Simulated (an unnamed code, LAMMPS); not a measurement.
## Glassy 63SiO2-14B2O3-11Na2O-11CaO (mol %) (111 atoms) in motion

How do the atoms of glassy 63SiO2-14B2O3-11Na2O-11CaO (mol %) (111 atoms) move, and what local order do they keep?

Main program and level: unnamed code; Kohn-Sham DFT, PBE, PAW (set soft_2), plane waves.

## 1. Set-up

The cell holds 111 atoms: 22 Si, 10 B, 8 Na, 4 Ca and 67 O. Its edges and angles: a = 11.219 Å, b = 11.219 Å, c = 11.219 Å, α = 90.0°, β = 90.0°, γ = 90.0°. 111 atoms (22 Si, 10 B, 8 Na, 4 Ca, 67 O) placed at random at 2.33 g/cm³, melted at 3000 K for 20 ps at fixed volume with the Buckingham and Coulomb pair potential of Guillot and Sator (Geochim. Cosmochim. Acta 71, 1249 (2007)) with the boron terms of Wang et al. (J. Non-Cryst. Solids 498, 294 (2018)). Quenched from 3000 K to 300 K at 300 K/ps and fixed volume, held 10 ps at zero pressure.

Before any run, some limits are plain. The quench rate of 300 K/ps is orders of magnitude faster than experiment, which tends to freeze in extra defects. The starting topology of bonds comes from the classical model, and needn't be the one that DFT or experiment would give. Only the Γ point is sampled, in a cell whose shortest periodic width is 11 Å.

## 2. Making the structure

A classical potential makes the cell, at a small fraction of what the same run would cost in DFT.

This step: classical MD, Buckingham and Coulomb pair potential of Guillot and Sator (Geochim. Cosmochim. Acta 71, 1249 (2007)) with the boron terms of Wang et al. (J. Non-Cryst. Solids 498, 294 (2018)) (LAMMPS 22 Jul 2025 - Update 4).

in.lmp reads:

```
# melt-quench of Si22B10Na8Ca4O67
units metal
atom_style charge
boundary p p p
region box block 0 11.5178 0 11.5178 0 11.5178
create_box 5 box
mass 1 28.0850   # Si
mass 2 10.8100   # B
mass 3 22.9898   # Na
mass 4 40.0780   # Ca
mass 5 15.9990   # O
create_atoms 1 random 22 97816 NULL overlap 1.5 maxtry 2000
create_atoms 2 random 10 97823 NULL overlap 1.5 maxtry 2000
create_atoms 3 random 8 97830 NULL overlap 1.5 maxtry 2000
create_atoms 4 random 4 97837 NULL overlap 1.5 maxtry 2000
create_atoms 5 random 67 97844 NULL overlap 1.5 maxtry 2000
pair_style buck/coul/long 9.0
pair_coeff * * 0.0 1.0 0.0
pair_coeff 1 5 50306.10 0.161 46.2978   # Si-O
pair_coeff 2 5 206941.81 0.124 35.0018   # B-O
pair_coeff 3 5 120303.80 0.17 0   # Na-O
pair_coeff 4 5 155667.70 0.178 42.2597   # Ca-O
pair_coeff 5 5 9022.79 0.265 85.0921   # O-O
pair_coeff 2 2 484.40 0.35 0.0   # B-B
pair_coeff 1 2 337.70 0.29 0.0   # Si-B
set type 1 charge 1.89
set type 2 charge 1.4175
set type 3 charge 0.4725
set type 4 charge 0.945
set type 5 charge -0.945
kspace_style pppm 1.0e-4
neigh_modify delay 0 every 1 check yes
thermo_style custom step time temp pe press density
thermo_modify norm yes
# [... 17 lines left out ...]
fix md all nvt temp 3000 300 0.1
run 9000 post no
unfix md
thermo 3333
fix md all npt temp 300 300 0.1 iso 0 0 1
run 10000 post no
unfix md
write_dump all custom glass.dump id type xs ys zs modify sort id
```

Launch:

```sh
> lmp -in in.lmp -log none -nocite
```

Numbers of over 12 decimals in the logs are rounded to 6 here.

What it wrote:

```text
LAMMPS (22 Jul 2025 - Update 4)
Created orthogonal box = (0 0 0) to (11.5178 11.5178 11.5178)
Created 22 atoms
Created 10 atoms
Created 8 atoms
Created 4 atoms
Created 67 atoms
PPPM initialization ...
  G vector (1/distance) = 0.33002151
  grid = 10 10 10
  estimated relative force accuracy = 5.5309723e-05
   Step          Time           Temp          PotEng         Press         Density
         0   0              0              4.1614738      1498562.9      2.3280214
       100   0.1            0             -10.25449      -14656.522      2.3280214
       113   0.113          0             -10.276502     -14108.925      2.3280214
[... 19 lines left out ...]
[... 2 lines left out ...]
   Step          Time           Temp          PotEng         Press         Density
[... 12 lines left out ...]
   Step          Time           Temp          PotEng         Press         Density
[... 1 line left out ...]
     33330   33.33          316.91309     -10.444237      3880.0077      2.5076444
     36663   36.663         331.04269     -10.449905     -7374.333       2.4972564
     39996   39.996         270.93273     -10.448537     -5497.0873      2.5180576
     40000   40             275.40304     -10.449448     -6691.6225      2.5187423
```

## 3. Single point at the start

The forces at the start show how far the geometry lies from a minimum of this functional.

input.yaml reads:

```yaml
crystal:
  lattice:
    - [11.21943, 0.0, 0.0]
    - [0.0, 11.21943, 0.0]
    - [0.0, 0.0, 11.21943]
  atoms:
    - { symbol: Si, position: [0.39448, 0.40144, 0.94492] }
    - { symbol: Si, position: [0.49863, 0.25684, 0.56898] }
    - { symbol: Si, position: [0.3228, 0.86343, 0.25094] }
    - { symbol: Si, position: [0.08511, 0.77873, 0.59896] }
    - { symbol: Si, position: [0.33342, 0.92484, 0.91522] }
    - { symbol: Si, position: [0.88516, 0.77324, 0.2642] }
    - { symbol: Si, position: [0.43192, 0.00242, 0.66097] }
    - { symbol: Si, position: [0.70829, 0.95921, 0.15208] }
    - { symbol: Si, position: [0.45587, 0.08659, 0.17888] }
    - { symbol: Si, position: [0.11755, 0.34265, 0.30885] }
    - { symbol: Si, position: [0.50468, 0.62014, 0.83372] }
    - { symbol: Si, position: [0.85059, 0.97655, 0.93147] }
    - { symbol: Si, position: [0.29982, 0.37368, 0.69383] }
    - { symbol: Si, position: [0.00886, 0.1215, 0.42169] }
    - { symbol: Si, position: [0.90239, 0.71908, 0.98321] }
    - { symbol: Si, position: [0.13579, 0.59788, 0.9251] }
    - { symbol: Si, position: [0.62768, 0.38536, 0.8305] }
    - { symbol: Si, position: [0.3941, 0.44686, 0.19829] }
    - { symbol: Si, position: [0.8099, 0.46961, 0.02437] }
    - { symbol: Si, position: [0.19202, 0.10124, 0.64491] }
    - { symbol: Si, position: [0.10849, 0.50712, 0.54042] }
    - { symbol: Si, position: [0.7066, 0.61218, 0.42046] }
    - { symbol: B, position: [0.63314, 0.52881, 0.20947] }
    - { symbol: B, position: [0.1138, 0.01881, 0.8861] }
    - { symbol: B, position: [0.28569, 0.65858, 0.1235] }
    - { symbol: B, position: [0.35299, 0.26006, 0.35281] }
    - { symbol: B, position: [0.04952, 0.36678, 0.04624] }
    - { symbol: B, position: [0.09624, 0.89178, 0.37641] }
    - { symbol: B, position: [0.27191, 0.71385, 0.75587] }
    - { symbol: B, position: [0.55097, 0.8212, 0.99223] }
    - { symbol: B, position: [0.54566, 0.72572, 0.3064] }
    - { symbol: B, position: [0.76675, 0.07675, 0.40245] }
    - { symbol: Na, position: [0.64827, 0.2928, 0.28312] }
    - { symbol: Na, position: [0.52914, 0.58267, 0.58132] }
    - { symbol: Na, position: [0.40688, 0.7982, 0.52005] }
    - { symbol: Na, position: [0.80383, 0.38187, 0.54184] }
    - { symbol: Na, position: [0.90205, 0.59133, 0.69792] }
    - { symbol: Na, position: [0.73933, 0.83461, 0.65075] }
    - { symbol: Na, position: [0.01849, 0.27363, 0.76821] }
    - { symbol: Na, position: [0.08939, 0.88679, 0.11498] }
    - { symbol: Ca, position: [0.24259, 0.18476, 0.1016] }
    - { symbol: Ca, position: [0.56424, 0.12446, 0.85687] }
    - { symbol: Ca, position: [0.72563, 0.11126, 0.63072] }
    - { symbol: Ca, position: [0.91493, 0.18501, 0.15027] }
    - { symbol: O, position: [0.62538, 0.26987, 0.50805] }
    - { symbol: O, position: [0.72175, 0.39848, 0.9326] }
    - { symbol: O, position: [0.24917, 0.23398, 0.68134] }
    - { symbol: O, position: [0.44019, 0.12363, 0.0416] }
    - { symbol: O, position: [0.34042, 0.37958, 0.07693] }
    - { symbol: O, position: [0.01529, 0.81079, 0.30776] }
    - { symbol: O, position: [0.56585, 0.73093, 0.90766] }
    - { symbol: O, position: [0.09636, 0.13269, 0.5375] }
    - { symbol: O, position: [0.34291, 0.00157, 0.20516] }
    - { symbol: O, position: [0.23271, 0.46807, 0.60736] }
    - { symbol: O, position: [0.0644, 0.01947, 0.33428] }
    - { symbol: O, position: [0.22536, 0.7743, 0.64978] }
    - { symbol: O, position: [0.67159, 0.01935, 0.45674] }
    - { symbol: O, position: [0.29447, 0.39286, 0.83829] }
    - { symbol: O, position: [0.82148, 0.68087, 0.3526] }
    - { symbol: O, position: [0.59784, 0.70651, 0.41631] }
    - { symbol: O, position: [0.00476, 0.24965, 0.34658] }
    - { symbol: O, position: [0.13765, 0.04176, 0.76709] }
    - { symbol: O, position: [0.7752, 0.11772, 0.28704] }
    - { symbol: O, position: [0.07266, 0.25225, 0.98714] }
    - { symbol: O, position: [0.26862, 0.78044, 0.14817] }
    - { symbol: O, position: [0.66714, 0.49975, 0.33717] }
    - { symbol: O, position: [0.04215, 0.70811, 0.95909] }
    - { symbol: O, position: [0.34646, 0.58738, 0.20217] }
    - { symbol: O, position: [0.07372, 0.46941, 0.9687] }
    - { symbol: O, position: [0.99562, 0.00073, 0.92856] }
    - { symbol: O, position: [0.44838, 0.80402, 0.2873] }
    - { symbol: O, position: [0.12021, 0.4474, 0.40449] }
    - { symbol: O, position: [0.43895, 0.87778, 0.99627] }
    - { symbol: O, position: [0.78445, 0.88211, 0.25103] }
    - { symbol: O, position: [0.07692, 0.64498, 0.53683] }
    - { symbol: O, position: [0.8507, 0.58803, 0.94637] }
    - { symbol: O, position: [0.50745, 0.32343, 0.89446] }
    - { symbol: O, position: [0.67899, 0.28997, 0.7364] }
    [... 27 atom lines left out ...]
    - { symbol: O, position: [0.74884, 0.58078, 0.55338] }
    - { symbol: O, position: [0.87488, 0.08795, 0.46683] }
    - { symbol: O, position: [0.21615, 0.86677, 0.35011] }
    - { symbol: O, position: [0.50677, 0.12485, 0.64299] }
    - { symbol: O, position: [0.21349, 0.00398, 0.96062] }
    - { symbol: O, position: [0.53676, 0.44956, 0.1751] }
kpoints:
  mp_grid: { grid: [1, 1, 1] }
hamiltonian:
  xc: pbe
scf:
  occupations: { method: fixed }
output:
  forces: true
```

Launch:

```sh
> dft run input.yaml --threads 4 --pin off --max-ram 8192MiB --backend cpu --events-out ev --progress --plain --runs-dir out
```

What it wrote:

```text
Engine: dft, aarch64-unknown-linux-gnu
Pseudopotentials: kind: paw
Pseudopotential: Si, paw, valence charge 4, recommended cutoff 420 eV (normal), Si.paw
Pseudopotential: B, paw, valence charge 3, recommended cutoff 420 eV (normal), B.paw
Pseudopotential: Na, paw, valence charge 9, recommended cutoff 420 eV (normal), Na.paw
Pseudopotential: Ca, paw, valence charge 10, recommended cutoff 420 eV (normal), Ca.paw
Pseudopotential: O, paw, valence charge 6, recommended cutoff 420 eV (normal), O.paw
[... 5 lines on functional and potentials left out ...]
Crystal: 111 atoms, lattice volume = 1412.253 Å³
Basis set: ecut = 420 eV, 27609 PW (Γ), exchange–correlation on 150×150×150 points (8 copies of the dense FFT grid, shifted against one another)
Bands: 427, of which v1, the nominal top of the filled ones, is band 316 counted from 1 (315 counted from 0)
Symmetry: 1 space group operations
Space group: P1 (ITA 1), of the structure as read, at distance tolerance 1.1e-4 Å
k-points: 1
[... 11 lines on functional and potentials left out ...]
Initial density: superposition of atomic densities (neutral atoms: chi_scale 0, normalization atom), corrected by the library's trained network
Initial wavefunctions: pseudopotential atomic-orbital guess
Functional: x = pbe(κ = 0.804, μ = 0.219515), c = pbe(β = 0.066725)
SCF iter   1: F=—  HF=-72830.762600 eV  |F-HF|=—  |Δ(HF+E_count)|=         —  Δρ=2.77e-3  dr2=1.36e-1  ethr=1.77e-3  ⟨swp⟩=7.0  Hψ=1586  notcnv=0  defer=106
preconditioner: auto → Resta (q_TF=auto, 2.386 Å⁻¹)  ε∞=3.0  [insulator: Δε(μ)=2.607 eV  Ē_g=17.376 eV  n_scr=340 (ndim 8)  ℏωp=24.4 eV  f_vac=0.152  ε∞_Penn≈3.0]
SCF iter   2: F=—  HF=-72830.753276 eV  |F-HF|=—  |Δ(HF+E_count)|=   9.32e-3  Δρ=1.44e-3  dr2=2.96e-2  ethr=2.16e-5  ⟨swp⟩=3.0  Hψ=640  notcnv=0  defer=109
SCF iter   3: F=—  HF=-72830.755113 eV  |F-HF|=—  |Δ(HF+E_count)|=   1.84e-3  Δρ=6.21e-4  dr2=7.67e-3  ethr=4.69e-6  ⟨swp⟩=3.0  Hψ=554  notcnv=0  defer=96
automatic band count: iteration 3 solves 414 bands in place of 427: the levels show a gap, and the empty bands left out lie too high to hold charge; the band table lists the bands solved (type scf.n_extra_bands for more)
SCF iter   4: F=—  HF=-72830.754756 eV  |F-HF|=—  |Δ(HF+E_count)|=   3.56e-4  Δρ=2.15e-4  dr2=7.55e-4  ethr=1.21e-6  ⟨swp⟩=3.0  Hψ=534  notcnv=0  defer=96
SCF iter   5: F=—  HF=-72830.754878 eV  |F-HF|=—  |Δ(HF+E_count)|=   1.22e-4  Δρ=1.40e-4  dr2=2.40e-4  ethr=1.19e-7  ⟨swp⟩=2.0  Hψ=556  notcnv=0  defer=96
SCF iter   6: F=—  HF=-72830.754876 eV  |F-HF|=—  |Δ(HF+E_count)|=   2.06e-6  Δρ=3.27e-5  dr2=1.65e-5  ethr=3.79e-8  ⟨swp⟩=3.0  Hψ=555  notcnv=0  defer=96
SCF iter   7: F=—  HF=-72830.751152 eV  |F-HF|=—  |Δ(HF+E_count)|=   3.72e-3  Δρ=2.29e-5  dr2=6.14e-6  ethr=2.62e-9  ⟨swp⟩=3.0  Hψ=731  notcnv=0  defer=96
SCF iter   8: F=—  HF=-72830.751152 eV  |F-HF|=—  |Δ(HF+E_count)|=   2.35e-7  Δρ=6.41e-6  dr2=5.34e-7  ethr=9.72e-10  ⟨swp⟩=3.0  Hψ=554  notcnv=0  defer=96
SCF iter   9: F=—  HF=-72830.751153 eV  |F-HF|=—  |Δ(HF+E_count)|=   4.73e-7  Δρ=2.80e-6  dr2=1.04e-7  ethr=1.58e-11  ⟨swp⟩=5.0  Hψ=1259  notcnv=0
SCF iter  10: F=-72830.751153 eV  HF=-72830.751153 eV  |F-HF|=5.09e-9  |Δ(HF+E_count)|=   4.93e-8  Δρ=1.62e-6  dr2=3.11e-8  ethr=1.58e-11  ⟨swp⟩=4.0  Hψ=1204  notcnv=0
SCF 1 converged in 10 iterations: F = -72830.751153 eV  dr2 = 3.11e-8
  greatest PAW one-centre occupation: 0.999 electrons in one spin orbital (limit 2), on the Na atom at site 36 (counted from 0), in its partial waves of l = 0
SCF converged after 10 iterations
Free energy (F): -72830.751153 eV
Harris-Foulkes:  -72830.751153 eV  (|F-HF|=5.09e-9)
Internal energy: -72830.751153 eV  (E = F + TS)
E sigma→0 (E₀):  -72830.751153 eV
Fermi energy:    4.682873 eV
--- Per-component energies (eV) ---
  E_band       = -4295.326456
  E_kinetic    = 15459.502497
  E_local      = -47578.907307  (includes V_loc(G=0)·N_el)
  E_nonlocal   = 5030.404901
  E_hartree    = 17380.216292
  E_xc         = -7375.835236
  E_vxc        = -8852.687503  (∫ρ·V_xc dr)
  E_paw        = -28250.900048  (= ΣΔE_a)
  E_vpaw       = -3114.244491  (= ΣTr[D̂ρ^β])
  E_aug_tail   = 0.170405  (compensation charges beyond the density's cutoff)
  E_ewald      = -27495.402656
  E_smearing   = -0.000000  (= −TS)
  E_closure    = 0.000000  (closes the sum)
  Σ components = -72830.751153   (vs F -72830.751153, Δ=0.00e0)
--- Forces (eV/Å), atoms counted from 1 ---
  atom   1  Si     0.56662574     3.01787178    -1.32781948
  atom   2  Si    -0.63798514    -0.92158717    -3.46257806
  atom   3  Si    -0.79771039     0.36898261     1.55768758
  atom   4  Si     0.32030502     0.17920406     1.27544388
  atom   5  Si    -1.11335812    -2.53569659    -3.97455556
  atom   6  Si    -1.64832504     0.30787947     0.71115094
  atom   7  Si    -0.59492602    -1.48665561     0.73555489
  atom   8  Si    -0.29694631    -1.24631676     2.29822730
  atom   9  Si     1.73040562     2.24380400    -0.17547882
  atom  10  Si     0.62577650    -1.19333576     0.11849967
  atom  11  Si    -2.29720326    -0.04811617     2.80580303
  atom  12  Si    -0.28741123    -0.73419468    -0.62269530
  atom  13  Si    -0.19708299    -1.10492446    -1.21557585
  atom  14  Si     1.24076796    -1.06354342     0.01431712
[...]
atom 110  O     -0.56534636    -0.02216071     1.25262194
  atom 111  O      0.24101808    -0.39691726    -0.55443803
  max |Σ_I F_I| component: 1.28e-4 eV/Å
```

Elapsed: 14 s, on 4 threads of Arm Neoverse V2, shared host; peak memory 1.8 GiB.

Reading the cycles: dr2 is the Hartree energy of the density residual (eV), the measure of convergence; HF is the Harris–Foulkes estimate of the energy, which meets the free energy F at convergence.

Read from the output:

| Item | Value |
| --- | --- |
| free energy | -72830.7512 eV |
| free energy per atom | -656.1329 eV/atom |
| SCF cycles | 10 |
| r.m.s. force component | 1.115 eV/Å |
| longest force | 4.844 eV/Å |
| Fermi energy | 4.683 eV |

The r.m.s. force component of 1.1 eV/Å sets the starting point.

Neighbours are counted within 2.08 Å (O-Si), 1.83 Å (O-B), 3.08 Å (O-Na), 2.83 Å (O-Ca).

Length of the force by element and coordination:

| element | coordination | atoms | mean length of the force (eV/Å) | spread | least | most |
| --- | --- | --- | --- | --- | --- | --- |
| B | all | 10 | 2.17 | 0.689 | 0.87 | 3.18 |
| B | 3 | 5 | 2.19 | 0.869 | 0.87 | 3.18 |
| B | 4 | 5 | 2.14 | 0.440 | 1.39 | 2.70 |
| Ca | all | 4 | 1.06 | 0.365 | 0.517 | 1.48 |
| Ca | 5 | 1 | 0.517 | 0 | 0.517 | 0.517 |
| Ca | 6 | 2 | 1.38 | 0.099 | 1.29 | 1.48 |
| Ca | 7 | 1 | 0.965 | 0 | 0.965 | 0.965 |
| Na | all | 8 | 0.643 | 0.227 | 0.331 | 0.941 |
| Na | 3 | 1 | 0.439 | 0 | 0.439 | 0.439 |
| Na | 4 | 1 | 0.858 | 0 | 0.858 | 0.858 |
| Na | 5 | 4 | 0.652 | 0.284 | 0.331 | 0.941 |
| Na | 7 | 1 | 0.638 | 0 | 0.638 | 0.638 |
| Na | 8 | 1 | 0.603 | 0 | 0.603 | 0.603 |
| O | all | 67 | 1.51 | 0.757 | 0.391 | 3.95 |
| O | 2 | 24 | 1.67 | 0.910 | 0.391 | 3.95 |
| O | 3 | 32 | 1.37 | 0.544 | 0.533 | 2.66 |
| O | 4 | 10 | 1.63 | 0.874 | 0.767 | 3.72 |
| O | 5 | 1 | 1.21 | 0 | 1.21 | 1.21 |
| Si | all | 22 | 2.46 | 1.13 | 1.00 | 4.84 |

(Part 1 of 3 ends here.)

[Logs are printed without paths, hosts, clocks, repeated set-up lines and the standing remarks that a program may print on its own settings, such as how far it seeks lower states.]

[Hosts, paths, dates, database ids (printed as entryN), source tags and the programs' standing remarks are cut or masked in the printed files.]
